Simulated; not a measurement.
# Bi2Te2Pb2S3 (P-3m1): converging the G0W0 gap, part 2 of 2

Wanted: a G0W0 gap for Bi2Te2Pb2S3 (P-3m1) that is converged in bands and cutoff, or an estimate of the limit.

G0W0 on PBE, plane waves, PAW. Known limits of the many-body steps: not at the basis limit; model gap, bands may invert with spin-orbit coupling; no spin-orbit coupling; coarse k mesh.

So far. Step 4 (794 empty bands, screening to 120 eV): Against the run with 6×6×2 mesh, 369 empty bands, screening to 72 eV, the gap moves by +0.07 eV.

## Step 5: Changing the k mesh: 6×6×1 mesh, 369 empty bands, screening to 72 eV

Only the mesh changes. It samples the long-range screening, which converges on its own terms. Bands and cutoff differ from the step before, so it is read against an earlier run that matches them.

Input file input.yaml:

```yaml
crystal:
  lattice:
    - [4.25788, 0.0, 0.0]
    - [-2.12894, 3.6874322463, 0.0]
    - [0.0, 0.0, 16.9431]
  atoms:
    - { symbol: Bi, position: [0.0, 0.0, 0.19477] }
    - { symbol: Bi, position: [0.0, 0.0, 0.80523] }
    - { symbol: Te, position: [0.3333333333, 0.6666666667, 0.9106] }
    - { symbol: Te, position: [0.6666666667, 0.3333333333, 0.0894] }
    - { symbol: Pb, position: [0.3333333333, 0.6666666667, 0.60123] }
    - { symbol: Pb, position: [0.6666666667, 0.3333333333, 0.39877] }
    - { symbol: S, position: [0.3333333333, 0.6666666667, 0.29817] }
    - { symbol: S, position: [0.6666666667, 0.3333333333, 0.70183] }
    - { symbol: S, position: [0.0, 0.0, 0.5] }
kpoints:
  mp_grid: { grid: [6, 6, 1] }
hamiltonian:
  xc: pbe
scf:
  occupations: { method: fixed }
gw:
  n_empty_bands: 369
  ecut_chi: 72
  qp_bands: [v3, c3]
  qp_kpoints: band_edges
  screening: { model: contour_deformation }
```

Started as:

```
$ dft run input.yaml --threads 3 --pin off --max-ram 64512MiB --backend cuda --events-out ev --progress --plain --runs-dir out --devices 1 --max-vram 24GiB  # rebuilt from the run's record
```

Numbers of over 12 decimals in the logs are rounded to 6 here.

Output:

```text
GPUs: using 1 of 1 available (devices: 1).
[...]
GPU FFT provider: cuFFT
GPU libraries: cuBLAS 13.8.2, cuFFT 12.4.0, cuSOLVER 12.3.4
Crystal: 9 atoms, lattice volume = 266.018 Å³
Basis set: ecut = 420 eV, 5175 PW (Γ)
Bands: 65, of which v1, the nominal top of the filled ones, is band 54 counted from 1 (53 counted from 0)
Symmetry: 12 space group operations
[...]
k-points: 7 of 36
[...]
1    53      7.4101   -16.0578     1.5218   -14.4100  0.7218     7.2828     7.2841  root
[...]
6    54      7.5064   -16.8616     1.6902   -15.0643  0.7204     7.3984     7.3993  root
     6    55      9.9863    -9.0796    -3.3207   -12.5793  0.7483    10.1685    10.1652  root
     6    56      9.9863    -9.0796    -3.3207   -12.5793  0.7483    10.1685    10.1652  root
     6    57     10.3304    -8.7990    -3.4598   -12.4537  0.7478    10.5295    10.5253  root
[key lines of the parts left out:]
SCF converged after 8 iterations
Free energy (F): -65275.659028 eV
Fermi energy:    8.308601 eV
```

Run time: 9.5 s. Hardware: 1 × NVIDIA H100 80GB HBM3 (shared by 3 runs) with 3 threads of AMD EPYC 7R13 (Zen 3), shared host; peak memory 1.7 GiB; 16 s of CPU time.

Numbers from this step:

```yaml
bands_summed: 423
rpa_eps_infinity_on_this_mesh_eigenvalues: 19.02, 19.02, 27.85
plane_waves_in_the_screening_matrix: 341
g0w0_gap_on_the_mesh: 0.5453 eV
k_of_the_valence_top: 0, 0, 0
k_of_the_conduction_bottom: 0, 0, 0
starting_gap_on_the_mesh: 0.3800 eV
least_direct_g0w0_gap_on_the_computed_points: 0.5453 eV
```

Against the run with 6×6×2 mesh, 369 empty bands, screening to 72 eV, the gap moves by −0.016 eV.

## Step 6: Changing the frequency model: 6×6×2 mesh, 369 empty bands, screening to 72 eV, plasmon pole

A plasmon pole stands in for the full frequency dependence of the screening; this run shows what that costs in accuracy.

input.yaml: that of step 5 with these lines changed.

```diff
@@ -16,3 +16,3 @@
 kpoints:
-  mp_grid: { grid: [6, 6, 1] }
+  mp_grid: { grid: [6, 6, 2] }
 hamiltonian:
@@ -26,2 +26,2 @@
   qp_kpoints: band_edges
-  screening: { model: contour_deformation }
+  screening: { model: godby_needs }
```

Output:

```text
GPUs: using 1 of 1 available (devices: 1).
[...]
GPU FFT provider: cuFFT
GPU libraries: cuBLAS 13.8.2, cuFFT 12.4.0, cuSOLVER 12.3.4
Crystal: 9 atoms, lattice volume = 266.018 Å³
Basis set: ecut = 420 eV, 5175 PW (Γ)
Bands: 65, of which v1, the nominal top of the filled ones, is band 54 counted from 1 (53 counted from 0)
Symmetry: 12 space group operations
[...]
k-points: 14 of 72
[...]
1    53      7.7268   -16.3190     0.9699   -15.3587  0.7807     7.7364     7.7364  root
[...]
12    54      7.5071   -16.8135     1.6348   -15.0645  0.7724     7.3928     7.3929  root
    12    55      9.9862    -9.1256    -3.2727   -12.5795  0.7982    10.1676    10.1673  root
    12    56      9.9862    -9.1256    -3.2727   -12.5795  0.7982    10.1676    10.1673  root
    12    57     10.3305    -8.8421    -3.4124   -12.4536  0.7988    10.5298    10.5295  root
[key lines of the parts left out:]
SCF converged after 8 iterations
Free energy (F): -65275.656056 eV
Fermi energy:    8.308407 eV
```

Run time: 67 s. Hardware: 1 × NVIDIA H100 80GB HBM3 (shared by 3 runs) with 3 threads; peak memory 3.2 GiB; 2.1 min of CPU time.

This step gave:

```yaml
bands_summed: 423
plasmon_pole_fit_frequency: 23.66 eV
rpa_eps_infinity_on_this_mesh_eigenvalues: 18.29, 18.29, 21.93
plane_waves_in_the_screening_matrix: 341
g0w0_gap_on_the_mesh: 0.5380 eV
k_of_the_valence_top: 0, 0, 0
k_of_the_conduction_bottom: 0, 0, 0
starting_gap_on_the_mesh: 0.3806 eV
least_direct_g0w0_gap_on_the_computed_points: 0.5380 eV
```

Against the run with 6×6×2 mesh, 369 empty bands, screening to 72 eV, the gap moves by −0.02 eV.

## Step 7: Changing the files: 6×6×2 mesh, 369 empty bands, screening to 72 eV, hard PAW files

Other atomic data (hard PAW) test the pseudisation: the cutoff goes from 420 to 640 eV and the valence electrons from 108 to 140, which opens shells that were frozen.

input.yaml: that of step 6 with these lines changed.

```diff
@@ -19,2 +19,3 @@
   xc: pbe
+  pseudopotentials: { kind: paw, source: dft }
 scf:
@@ -26,2 +27,2 @@
   qp_kpoints: band_edges
-  screening: { model: godby_needs }
+  screening: { model: contour_deformation }
```

Output:

```text
GPUs: using 1 of 1 available (devices: 1).
[...]
GPU FFT provider: cuFFT
GPU libraries: cuBLAS 13.8.2, cuFFT 12.4.0, cuSOLVER 12.3.4
Crystal: 9 atoms, lattice volume = 266.018 Å³
Basis set: ecut = 640 eV, 9759 PW (Γ)
Bands: 84, of which v1, the nominal top of the filled ones, is band 70 counted from 1 (69 counted from 0)
Symmetry: 12 space group operations
[...]
k-points: 14 of 72
[...]
1    69      8.7795   -16.2985     0.9472   -15.3369  0.7480     8.7651     8.7651  root
[...]
12    70      8.5613   -16.7966     1.6365   -15.0484  0.7349     8.4492     8.4496  root
    12    71     11.0440    -9.1190    -3.2626   -12.5714  0.7642    11.2354    11.2339  root
    12    72     11.0440    -9.1190    -3.2626   -12.5714  0.7642    11.2354    11.2339  root
    12    73     11.3884    -8.8343    -3.4036   -12.4448  0.7637    11.5973    11.5953  root
[key lines of the parts left out:]
SCF converged after 11 iterations
Free energy (F): -79407.569015 eV
Fermi energy:    9.362045 eV
```

The job ended after 53 s (1 × NVIDIA H100 80GB HBM3 (shared by 3 runs) with 3 threads; peak memory 2.9 GiB).

Numbers from this step:

| Property | Result |
| --- | --- |
| bands summed | 439 |
| RPA ε∞ on this mesh (eigenvalues) | 18.26, 18.26, 21.75 |
| plane waves in the screening matrix | 341 |
| G0W0 gap on the mesh | 0.5499 eV |
| k of the valence top | 0, 0, 0 |
| k of the conduction bottom | 0, 0, 0 |
| starting gap on the mesh | 0.3831 eV |
| least direct G0W0 gap on the computed points | 0.5499 eV |

Against the run with 6×6×2 mesh, 369 empty bands, screening to 72 eV, the gap moves by −0.011 eV.

## Step 8: Side by side

Times are wall times on 1 × NVIDIA H100 80GB HBM3 (shared by 3 runs) with 3 threads of AMD EPYC 7R13 (Zen 3), shared host, good to a factor of about two.

| mesh | files | frequency | bands summed | cutoff (eV) | start (eV) | G0W0 (eV) | time | host memory (GiB) |
| --- | --- | --- | --- | --- | --- | --- | --- | --- |
| 6×6×2 | default PAW | contour deformation | 184 | 36 | 0.381 | 0.430 | 13 s | 1.5 |
| 6×6×2 | default PAW | contour deformation | 423 | 72 | 0.381 | 0.561 | 22 s | 2.2 |
| 6×6×2 | default PAW | contour deformation | 848 | 120 | 0.381 | 0.628 | 2.4 min | 4.0 |
| 6×6×1 | default PAW | contour deformation | 423 | 72 | 0.380 | 0.545 | 9.5 s | 1.7 |
| 6×6×2 | default PAW | plasmon pole | 423 | 72 | 0.381 | 0.538 | 67 s | 3.2 |
| 6×6×2 | hard PAW | contour deformation | 439 | 72 | 0.383 | 0.550 | 53 s | 2.9 |

The parts of the quasiparticle energy at the two band edges (eV; QP = start + Σx + Σc − Vxc):

| run | edge | start | Σx | Σc | Vxc | Z | QP |
| --- | --- | --- | --- | --- | --- | --- | --- |
| 184 bands | valence top | 8.31 | -15.83 | 1.14 | -15.07 | 0.76 | 8.69 |
| 184 bands | conduction bottom | 8.69 | -8.88 | -2.61 | -11.92 | 0.78 | 9.12 |
| 423 bands | valence top | 8.31 | -15.83 | 0.69 | -15.07 | 0.75 | 8.24 |
| 423 bands | conduction bottom | 8.69 | -8.88 | -2.93 | -11.92 | 0.78 | 8.80 |
| 848 bands | valence top | 8.31 | -15.83 | 0.43 | -15.07 | 0.75 | 7.99 |
| 848 bands | conduction bottom | 8.69 | -8.88 | -3.12 | -11.92 | 0.78 | 8.61 |

## Step 9: What came out

- 184 bands, 36 eV: 0.430 eV
- 423 bands, 72 eV: 0.561 eV
- 848 bands, 120 eV: 0.628 eV
- mesh and start: 6×6×2, PBE

In words: From 184 to 848 bands the gap moves by +0.20 eV while the time grows 11-fold. Σc changes by −0.70 eV at the valence top and −0.51 eV at the conduction bottom, so the levels themselves move more than the gap between them. On the 6×6×1 mesh in place of 6×6×2 the gap differs by −0.02 eV, of which −0.001 eV is already in the start. The plasmon-pole model gives −0.02 eV against contour deformation, 13 % of the correction, and saved no time in this program. Hard PAW files move the gap by −0.01 eV at equal bands and cutoff, +0.003 eV of it in the start. The 6×6×2 mesh is coarse for this cell (its supercell is 26 Å along the shortest edge). The RPA ε∞ on it, from the PBE start, is 18.26 and 21.89; such meshes misread the long-range screening, most where the gap is narrow. Where an edge is built on 6p states of lead, bismuth or thallium, scalar-relativistic gaps usually stand too wide, by a few tenths to over one eV. With atoms this heavy and so narrow a gap, spin-orbit coupling can invert the bands. These scalar-relativistic gaps are then model values, not to be set against experiment, and a spin-orbit change taken from DFT can't simply be added. The program marks a band-edge row as in doubt, so the gap is less sure than its digits.

[Paths, hosts, dates, memory and timing lines, banners, echoed tables and standing remarks are left out of the program output.]

[Logs are printed without paths, hosts, clocks, repeated set-up lines and the standing remarks that a program may print on its own settings, such as how far it seeks lower states.]

[Runs of the session that timed out or met a known fault of the program may be left out.]

[Cells called generated may have been cut or substituted from an entry of the Crystallography Open Database or the Materials Project.]

[Hosts, paths, dates, database ids (printed as entryN), source tags and the programs' standing remarks are cut or masked in the printed files.]
